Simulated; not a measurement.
## Bands by layer and vacuum level of monolayer CdCl2

How far below the vacuum do the levels of monolayer CdCl2 lie, and where along the normal do they sit?

Main program and level: unnamed code; DFT, PBEsol, plane-wave PAW, default files, scalar-relativistic, in the first sound run; inputs show where later runs differ.

### Step 1. The structure

The cell holds 3 atoms: 2 Cl and 1 Cd. Its edges and angles: a = 4.112 Å, b = 4.115 Å, c = 17.821 Å, α = 90.0°, β = 90.0°, γ = 89.9°. It derives from CdCl2. How the cell was made: sheets cut from a layered crystal; 1 sheet. Regions: L1, 1 atom (1 Cl); L2, 1 atom (1 Cd); L3, 1 atom (1 Cl). Vacuum lies along c.

As a file:

```cif
data_structure
_symmetry_space_group_name_H-M 'P 1'
_symmetry_Int_Tables_number 1
_cell_length_a 4.1121
_cell_length_b 4.1153
_cell_length_c 17.8208
_cell_angle_alpha 90.000
_cell_angle_beta 90.000
_cell_angle_gamma 89.909
_cell_volume 301.57
loop_
_atom_site_label
_atom_site_type_symbol
_atom_site_fract_x
_atom_site_fract_y
_atom_site_fract_z
_atom_site_occupancy
Cl1 Cl 0.34199 0.17316 0.57914 1
Cd2 Cd 0.84398 0.16457 0.49987 1
Cl3 Cl 0.82724 0.66557 0.42086 1
```

### Step 2. Relaxing the atoms

Levels and vacuum steps follow bond lengths, so the atoms are relaxed first. A dispersion term is on.

Input file input.yaml:

```yaml
crystal:
  lattice:
    - [4.112112646, 0.0, 0.0]
    - [0.006558241, 4.115302739, 0.0]
    - [0.0, 0.0, 17.820760458]
  atoms:
    - { symbol: Cl, position: [0.341985595, 0.173159016, 0.579142539] }
    - { symbol: Cd, position: [0.843979606, 0.164571556, 0.499872238] }
    - { symbol: Cl, position: [0.827238675, 0.665572557, 0.420857461] }
kpoints:
  mp_grid: { grid: [6, 6, 1] }
scf:
  occupations: { method: fermi_dirac, width: 0.02 }
  n_extra_bands: 8
hamiltonian:
  xc: pbesol
  pseudopotentials: { kind: paw }
  dispersion: d3bj
output:
  forces: true
  write_potential: true
  volumetric_format: []
relax:
  f_tol: 0.03
  max_steps: 45
  cell: { fix: [c, alpha, beta] }
```

The run is started by

```sh
$ dft run input.yaml --threads 2 --pin off --max-ram 4096MiB --backend cpu --events-out ev --progress --plain --runs-dir out
```

Numbers of over 12 decimals in the logs are rounded to 6 here.

Log:

```text
scf.n_extra_bands = 8 over 17 filled bands (N_el = 34.0): the run solves 25 bands
Engine: dft, aarch64-unknown-linux-gnu
Pseudopotentials: kind: paw
Pseudopotential: Cl, paw, valence charge 7, recommended cutoff 420 eV (normal), Cl.paw
Pseudopotential: Cd, paw, valence charge 20, recommended cutoff 420 eV (normal), Cd.paw
Functional definition: PBEsol
  exchange = pbesol_x
  correlation = pbesol_c
Crystal: 3 atoms, lattice volume = 301.573 Å³
Basis set: ecut = 420 eV, 5867 PW (Γ), exchange–correlation on 60×60×240 points (8 copies of the dense FFT grid, shifted against one another)
Bands: 25, of which v1, the nominal top of the filled ones, is band 17 counted from 1 (16 counted from 0)
Symmetry: 1 space group operations
Space group: P1 (ITA 1), of the structure as read, at distance tolerance 6.7e-5 Å
k-points: 20 of 36 (time reversal used)
Non-local potential: Cl, projectors of the file, l = 0: 2, l = 1: 2, l = 2: 2
Non-local potential: Cd, projectors of the file, l = 0: 3, l = 1: 2, l = 2: 2, l = 3: 1
PAW form: soft (Blöchl's): semilocal exchange-correlation on the pseudo side does not see the compensation charge
PAW frozen core: Cl, regenerated for the run's functional, and the local potential with it (the file was generated under x = pbe(κ = 0.804, μ = 0.219515), c = pbe(β = 0.066725))
PAW frozen core: Cd, regenerated for the run's functional, and the local potential with it (the file was generated under x = pbe(κ = 0.804, μ = 0.219515), c = pbe(β = 0.066725))
PAW one-centre angular grid: Cl, 110 points (default); XC on 64 Gauss nodes
PAW one-centre angular grid: Cd, 590 points (default); XC on 64 Gauss nodes
Initial density: superposition of atomic densities (neutral atoms: chi_scale 0, normalization atom), corrected by the library's trained network
Initial wavefunctions: pseudopotential atomic-orbital guess
Functional: x = pbesol(κ = 0.804, μ = 0.123457), c = pbesol(β = 0.046)
SCF iter   1: F=—  HF=-10308.945557 eV  |F-HF|=—  |Δ(HF+E_count)|=         —  Δρ=1.98e-3  dr2=1.47e-2  ethr=1.77e-3  ⟨swp⟩=8.9  Hψ=2970  notcnv=0
preconditioner: auto → Resta (q_TF=auto, 1.896 Å⁻¹)  ε∞=1.7  [insulator: Δε(μ)=3.569 eV  Ē_g=13.255 eV  σ=0.020 eV  W_gap=1.00  n_scr=38 (ndim 8)  ℏωp=10.9 eV  f_vac=0.694  D(μ)=0.00/eV (n_scr^D=0)  ε∞_Penn≈1.7  vacuum switching on, ρ_ref=1.3e-2 e/Å³]
SCF iter   2: F=—  HF=-10308.941601 eV  |F-HF|=—  |Δ(HF+E_count)|=   3.96e-3  Δρ=6.12e-4  dr2=1.28e-3  ethr=4.32e-5  ⟨swp⟩=3.3  Hψ=1059  notcnv=0  defer=51
SCF iter   3: F=—  HF=-10308.941900 eV  |F-HF|=—  |Δ(HF+E_count)|=   2.99e-4  Δρ=2.19e-4  dr2=1.25e-4  ethr=3.75e-6  ⟨swp⟩=3.0  Hψ=715  notcnv=0  defer=51
SCF iter   4: F=—  HF=-10308.941967 eV  |F-HF|=—  |Δ(HF+E_count)|=   6.69e-5  Δρ=9.19e-5  dr2=2.84e-5  ethr=3.66e-7  ⟨swp⟩=2.1  Hψ=783  notcnv=0  defer=51
SCF iter   5: F=—  HF=-10308.942065 eV  |F-HF|=—  |Δ(HF+E_count)|=   9.79e-5  Δρ=3.05e-5  dr2=4.24e-6  ethr=8.34e-8  ⟨swp⟩=2.1  Hψ=722  notcnv=0  defer=51
SCF iter   6: F=—  HF=-10308.942066 eV  |F-HF|=—  |Δ(HF+E_count)|=   1.59e-6  Δρ=4.60e-6  dr2=1.22e-7  ethr=1.25e-8  ⟨swp⟩=2.4  Hψ=670  notcnv=0  defer=51
SCF iter   7: F=-10308.942066 eV  HF=-10308.942066 eV  |F-HF|=3.91e-9  |Δ(HF+E_count)|=   7.53e-8  Δρ=1.14e-6  dr2=8.56e-9  ethr=2.94e-10  ⟨swp⟩=9.1  Hψ=2813  notcnv=0
SCF 1 converged in 7 iterations: F = -10308.942066 eV  dr2 = 8.56e-9
  greatest PAW one-centre occupation: 1.000 electrons in one spin orbital (limit 2), on the Cd atom at site 1 (counted from 0), in its partial waves of l = 0
relax step   1: F+E_penalty+E_count = -10308.94206641 eV  Δ(F+E_penalty+E_count) = +0.000e0 eV  max|allowed force component| = 1.492e-1 eV/Å  Δτ_max = 0.0000 Å  P = -0.478 GPa  Ω = 301.573 Å³  fix = [c, alpha, beta]  reactions: c -0.220 GPa; alpha +0.013, beta +0.023 GPa/rad  (7 SCF iters, dr2 threshold 1.00e-7 eV, accepted)
Crystal: 3 atoms, lattice volume = 293.130 Å³
Basis set: ecut = 420 eV, 5795 PW (Γ), exchange–correlation on 60×60×240 points (8 copies of the dense FFT grid, shifted against one another)
Initial density: handed on by an earlier stage of this run
Initial wavefunctions: those handed on with the density
iter 1 solved again at ethr=1.45e-6 eV; its pass at ethr=3.10e-3 eV (dr2=4.95e-4 eV) is discarded
SCF iter   1: F=—  HF=-10308.966459 eV  |F-HF|=—  |Δ(HF+E_count)|=         —  Δρ=3.97e-4  dr2=4.96e-4  ethr=1.45e-6  ⟨swp⟩=3.0  Hψ=3229  notcnv=0
preconditioner: auto → Resta (q_TF=auto, 1.905 Å⁻¹)  ε∞=1.7  [insulator: Δε(μ)=3.720 eV  Ē_g=13.360 eV  σ=0.020 eV  W_gap=1.00  n_scr=38 (ndim 8)  ℏωp=11.1 eV  f_vac=0.692  D(μ)=0.00/eV (n_scr^D=0)  ε∞_Penn≈1.7  vacuum switching on, ρ_ref=1.3e-2 e/Å³]
SCF iter   2: F=—  HF=-10308.966421 eV  |F-HF|=—  |Δ(HF+E_count)|=   3.83e-5  Δρ=1.92e-4  dr2=9.56e-5  ethr=1.45e-6  ⟨swp⟩=2.4  Hψ=671  notcnv=0
SCF iter   3: F=—  HF=-10308.966533 eV  |F-HF|=—  |Δ(HF+E_count)|=   1.12e-4  Δρ=5.60e-5  dr2=1.15e-5  ethr=2.81e-7  ⟨swp⟩=3.0  Hψ=803  notcnv=0
SCF iter   4: F=—  HF=-10308.966535 eV  |F-HF|=—  |Δ(HF+E_count)|=   1.96e-6  Δρ=1.65e-5  dr2=9.29e-7  ethr=3.39e-8  ⟨swp⟩=2.0  Hψ=716  notcnv=0
SCF iter   5: F=-10308.966535 eV  HF=-10308.966535 eV  |F-HF|=5.13e-8  |Δ(HF+E_count)|=   1.59e-7  Δρ=5.37e-6  dr2=7.22e-8  ethr=8.82e-10  ⟨swp⟩=9.1  Hψ=2931  notcnv=0
SCF 2 converged in 5 iterations: F = -10308.966535 eV  dr2 = 7.22e-8
relax step   2: F+E_penalty+E_count = -10308.96653521 eV  Δ(F+E_penalty+E_count) = -2.447e-2 eV  max|allowed force component| = 2.565e-2 eV/Å  Δτ_max = 0.0091 Å  P = -0.186 GPa  Ω = 293.130 Å³  energy of the carried Pulay correction = +2.207e-4 eV  fix = [c, alpha, beta]  reactions: c +0.037 GPa; alpha +0.002, beta +0.004 GPa/rad  (5 SCF iters, dr2 threshold 3.00e-7 eV, accepted)
Crystal: 3 atoms, lattice volume = 272.344 Å³
Basis set: ecut = 420 eV, 5363 PW (Γ), exchange–correlation on 60×60×240 points (8 copies of the dense FFT grid, shifted against one another)
iter 1 solved again at ethr=4.82e-5 eV; its pass at ethr=3.10e-3 eV (dr2=1.64e-2 eV) is discarded
SCF iter   1: F=—  HF=-10308.996489 eV  |F-HF|=—  |Δ(HF+E_count)|=         —  Δρ=2.18e-3  dr2=1.67e-2  ethr=4.82e-5  ⟨swp⟩=3.1  Hψ=3183  notcnv=0
preconditioner: auto → Resta (q_TF=auto, 1.929 Å⁻¹)  ε∞=1.7  [insulator: Δε(μ)=3.765 eV  Ē_g=13.460 eV  σ=0.020 eV  W_gap=1.00  n_scr=38 (ndim 8)  ℏωp=11.5 eV  f_vac=0.680  D(μ)=0.00/eV (n_scr^D=0)  ε∞_Penn≈1.7  vacuum switching on, ρ_ref=1.3e-2 e/Å³]
SCF iter   2: F=—  HF=-10308.992561 eV  |F-HF|=—  |Δ(HF+E_count)|=   3.93e-3  Δρ=1.08e-3  dr2=2.24e-3  ethr=4.82e-5  ⟨swp⟩=2.7  Hψ=790  notcnv=0
SCF iter   3: F=—  HF=-10308.992323 eV  |F-HF|=—  |Δ(HF+E_count)|=   2.38e-4  Δρ=3.52e-4  dr2=3.20e-4  ethr=6.58e-6  ⟨swp⟩=2.3  Hψ=902  notcnv=0
SCF iter   4: F=—  HF=-10308.992321 eV  |F-HF|=—  |Δ(HF+E_count)|=   1.90e-6  Δρ=8.33e-5  dr2=1.33e-5  ethr=9.41e-7  ⟨swp⟩=2.4  Hψ=726  notcnv=0
SCF iter   5: F=—  HF=-10308.992415 eV  |F-HF|=—  |Δ(HF+E_count)|=   9.41e-5  Δρ=2.97e-5  dr2=1.51e-6  ethr=3.93e-8  ⟨swp⟩=2.5  Hψ=856  notcnv=0
SCF iter   6: F=-10308.992416 eV  HF=-10308.992416 eV  |F-HF|=1.08e-8  |Δ(HF+E_count)|=   9.06e-7  Δρ=4.73e-6  dr2=7.08e-8  ethr=6.64e-10  ⟨swp⟩=9.5  Hψ=2992  notcnv=0
SCF 3 converged in 6 iterations: F = -10308.992416 eV  dr2 = 7.08e-8
relax step   3: F+E_penalty+E_count = -10308.99241609 eV  Δ(F+E_penalty+E_count) = -2.588e-2 eV  max|allowed force component| = 4.992e-2 eV/Å  Δτ_max = 0.0845 Å  P = +0.032 GPa  Ω = 272.344 Å³  energy of the carried Pulay correction = +7.917e-4 eV  fix = [c, alpha, beta]  reactions: c +0.075 GPa; alpha -0.014, beta -0.026 GPa/rad  (6 SCF iters, dr2 threshold 2.26e-7 eV, accepted)
[...]
relax step   4: F+E_penalty+E_count = -10308.99325742 eV  Δ(F+E_penalty+E_count) = -8.413e-4 eV  max|allowed force component| = 6.261e-3 eV/Å  Δτ_max = 0.0150 Å  P = -0.001 GPa  Ω = 270.217 Å³  energy of the carried Pulay correction = +8.525e-4 eV  fix = [c, alpha, beta]  reactions: c +0.006 GPa; alpha -0.001, beta -0.001 GPa/rad  (5 SCF iters, dr2 threshold 1.56e-7 eV, accepted)
Basis set: ecut = 420 eV, 5347 PW (Γ), exchange–correlation on 54×54×240 points (8 copies of the dense FFT grid, shifted against one another)
Initial wavefunctions: pseudopotential atomic-orbital guess (no wavefunctions were taken with the density)
iter 1 solved again at ethr=2.54e-6 eV; its pass at ethr=3.10e-3 eV (dr2=8.65e-4 eV) is discarded
SCF iter   1: F=—  HF=-10308.992305 eV  |F-HF|=—  |Δ(HF+E_count)|=         —  Δρ=8.30e-5  dr2=2.89e-6  ethr=2.54e-6  ⟨swp⟩=3.2  Hψ=4170  notcnv=0
eigensolver tolerance schedule: the retry pair's looser diagonalisation over-reported the residual by 298.75 of it (diagonalisation noise at 0.33 of the residual, at the tolerance the schedule requests for it); recorded, not acted on — ethr = c·dr2/N_el stays at c = 1.0e-1
preconditioner: auto → Resta (q_TF=auto, 1.931 Å⁻¹)  ε∞=1.7  [insulator: Δε(μ)=3.706 eV  Ē_g=13.494 eV  σ=0.020 eV  W_gap=1.00  n_scr=38 (ndim 8)  ℏωp=11.5 eV  f_vac=0.679  D(μ)=0.00/eV (n_scr^D=0)  ε∞_Penn≈1.7  vacuum switching on, ρ_ref=1.3e-2 e/Å³]
SCF iter   2: F=—  HF=-10308.992394 eV  |F-HF|=—  |Δ(HF+E_count)|=   8.96e-5  Δρ=3.79e-5  dr2=7.77e-7  ethr=8.49e-9  ⟨swp⟩=2.2  Hψ=831  notcnv=0
SCF iter   3: F=—  HF=-10308.992395 eV  |F-HF|=—  |Δ(HF+E_count)|=   6.38e-7  Δρ=1.12e-5  dr2=9.21e-8  ethr=2.29e-9  ⟨swp⟩=2.0  Hψ=623  notcnv=0
SCF iter   4: F=—  HF=-10308.992395 eV  |F-HF|=—  |Δ(HF+E_count)|=   2.15e-8  Δρ=1.26e-6  dr2=2.44e-9  ethr=2.71e-10  ⟨swp⟩=2.0  Hψ=819  notcnv=0
SCF iter   5: F=—  HF=-10308.992395 eV  |F-HF|=—  |Δ(HF+E_count)|=  9.95e-10  Δρ=4.97e-7  dr2=2.39e-10  ethr=7.18e-12  ⟨swp⟩=2.0  Hψ=611  notcnv=0
SCF iter   6: F=—  HF=-10308.992395 eV  |F-HF|=—  |Δ(HF+E_count)|=  4.66e-10  Δρ=1.27e-7  dr2=8.58e-11  ethr=1.00e-12  ⟨swp⟩=8.5  Hψ=2517  notcnv=0
SCF iter   7: F=-10308.992395 eV  HF=-10308.992395 eV  |F-HF|=3.64e-12  |Δ(HF+E_count)|=  5.46e-12  Δρ=2.53e-8  dr2=2.19e-12  ethr=1.00e-12  ⟨swp⟩=5.0  Hψ=2122  notcnv=0
SCF 5 converged in 7 iterations: F = -10308.992395 eV  dr2 = 2.19e-12
relax step   5: F+E_penalty+E_count = -10308.99239504 eV  Δ(F+E_penalty+E_count) = +8.624e-4 eV  max|allowed force component| = 6.511e-3 eV/Å  Δτ_max = 0.0000 Å  P = -0.001 GPa  Ω = 270.217 Å³  fix = [c, alpha, beta]  reactions: c +0.007 GPa; alpha -0.001, beta -0.001 GPa/rad  stress off target by 6.88e-3 GPa on what of the cell is left free  SCF on the basis re-selected at this cell (its energy is not comparable with the rows above)  (7 SCF iters)
basis re-selected at this cell: Δ(F+E_penalty+E_count) = +8.624e-4 eV, ΔP = -0.000 GPa vs the last step (what re-selecting the basis moved, of the pressure what is left beyond the Pulay correction that the steps carried, after the strain that the cell walked since its last selection, with what the two solves' SCF thresholds leave and, on support functions, any second-order correction that the steps lacked; it is no measure of the basis error at this ecutwfc). The dense FFT grid was sized anew with the basis: this SCF ran on 27×27×120 points, the steps before it on 30×30×120, so part of this shift can come from that change (see relax.cell in the input reference). [rest of the remark cut]
WARN: The output density's exchange-correlation potential varies sharply where the density is thin. Do not read a vacuum level from v_tot or v_xc, or from such a field of the output density. On a cell that repeats whose density bears no net charge and no dipole along the vacuum's axis use v_es (v_loc + v_h of the components); under efield.dipole_correction with no amplitude use v_es + v_field, which holds any externa [...]
SCF converged after 7 iterations
Free energy (F): -10308.992395 eV
Harris-Foulkes:  -10308.992395 eV  (|F-HF|=3.64e-12)
Internal energy: -10308.992395 eV  (E = F + TS)
E sigma→0 (E₀):  -10308.992395 eV
Fermi energy:    -2.771964 eV
--- Per-component energies (eV) ---
  E_band       = -854.592588
  E_kinetic    = 825.316678
  E_local      = -17387.355550  (includes V_loc(G=0)·N_el)
  E_nonlocal   = 95.989342
  E_hartree    = 8304.424431
  E_xc         = -385.607783
  E_vxc        = -461.316222  (∫ρ·V_xc dr)
  E_paw        = -5298.663663  (= ΣΔE_a)
  E_vpaw       = -536.075927  (= ΣTr[D̂ρ^β])
  E_aug_tail   = 0.000200  (compensation charges beyond the density's cutoff)
  E_ewald      = 3536.731942
  E_disp       = -0.326816  (pairwise vdW)
  E_core_change = 0.498824  (= ΣΔE_core)
  E_smearing   = -0.000000  (= −TS)
  E_closure    = -0.000000  (closes the sum)
  Σ components = -10308.992395   (vs F -10308.992395, Δ=0.00e0)
--- Forces (eV/Å), atoms counted from 1 ---
  atom   1  Cl     0.00151270    -0.00018091     0.00373281
  atom   2  Cd    -0.00187737     0.00099136     0.00277817
  atom   3  Cl     0.00036518    -0.00081029    -0.00651097
  max |Σ_I F_I| component: 5.10e-7 eV/Å
--- Stress (GPa, compression-positive) ---
       -0.006797       0.000474       0.001024
        0.000474      -0.004032       0.000561
        0.001024       0.000561       0.006586
  P = ⅓ Tr σ = -0.0014 GPa (-0.014 kbar)
--- Band table (eV; the first three rows and the last of 20) ---
  k-point 0: bands = [... 13 lower, -5.6021, -5.0861, -4.6421, -4.6414, -0.9354, 1.3524, 2.9994, 3.1457, ... 4 higher]
  k-point 1: bands = [... 13 lower, -5.5165, -5.1421, -4.8998, -4.6502, -0.5299, 1.9287, 3.1097, 3.2995, ... 4 higher]
  k-point 2: bands = [... 13 lower, -5.4015, -5.3249, -5.1407, -4.6825, 0.0758, 2.6341, 3.1764, 3.9337, ... 4 higher]
  k-point 19: bands = [... 13 lower, -5.8678, -5.8631, -5.6414, -5.5184, 1.3999, 2.0665, 2.0702, 4.8406, ... 4 higher]
--- Relaxed structure (4 steps of the walk, 4 accepted, 1 SCFs on fresh bases) ---
  F+E_penalty+E_count = -10308.99239504 eV   max|allowed force component| = 6.511e-3 eV/Å   (the final SCF, on the basis selected at the relaxed cell)
  cell:  # Å, volume = 270.2174 Å³
    - [3.893868, 0.000373572, 0]
    - [0.00658403, 3.894090, 0]
    - [0, 0, 17.820760458]
  atoms:
    - { symbol: Cl, position: [0.337897, 0.168016, 0.584377] }
    - { symbol: Cd, position: [0.838064, 0.167600, 0.499946] }
    - { symbol: Cl, position: [0.837243, 0.667687, 0.415550] }
```

Run time: 26 s. Hardware: 2 threads of Arm Neoverse V1, shared host; peak memory 0.51 GiB; 51 s of CPU time.

The steps of the relaxation:

```
step  energy less that of the first step (eV)  largest force component (eV/Å)  pressure (GPa)  volume (Å³)
   1                                   0.0000                          0.1492           -0.48       301.57
   2                                  -0.0245                          0.0257           -0.19       293.13
   3                                  -0.0503                          0.0499            0.03       272.34
   4                                  -0.0512                          0.0063            0.00       270.22
  5*                                  -0.0503                          0.0065            0.00       270.22
```

Relaxation steps marked * repeat the geometry before them on a plane-wave basis chosen anew for their cell, so energy and pressure can jump there.

```
cell as run  before  after  change
      a (Å)   4.112  3.894  -5.3 %
      b (Å)   4.115  3.894  -5.4 %
      γ (°)   89.91  89.90  -0.0 %
```

The atoms that moved most (Å, along periodic axes as changes of fractional coordinates times the final cell, across vacuum about the mean position):

```
atom      dx      dy      dz  length
 Cl3   0.039   0.008  -0.095   0.103
 Cl1  -0.016  -0.020   0.093   0.097
 Cd2  -0.023   0.012   0.001   0.026
```

Final coordinates:

```xyz
3
Lattice="3.8939 0.0004 0.0000 0.0066 3.8941 0.0000 0.0000 0.0000 17.8208" Properties=species:S:1:pos:R:3
Cl    1.3168    0.6544   10.4140
Cd    3.2644    0.6530    8.9094
Cl    3.2645    2.6003    7.4054
```

This step gave:

* free energy: -10308.9924 eV
* Fermi energy: -2.772 eV
* symmetry operations: 1
* pressure: -0.001414 GPa
* gap on the k-mesh: 3.706 eV
* ionisation potential, upper face: 7.877 eV
* upper vacuum level less the lowest empty level (Kohn–Sham affinity): 4.171 eV
* ionisation potential, lower face: 7.877 eV

The relaxation ends with a largest force component of 0.0065 eV/Å.

[end of part 1 of 3]

[Logs are printed without paths, hosts, clocks, repeated set-up lines and the standing remarks that a program may print on its own settings, such as how far it seeks lower states.]

[Hosts, paths, dates, database ids (printed as entryN), source tags and the programs' standing remarks are cut or masked in the printed files.]

[Maps of the electrostatic potential energy from the program leave out the sawtooth potential of an applied field or a dipole correction, so their vacuum need not be flat; work functions include it.]
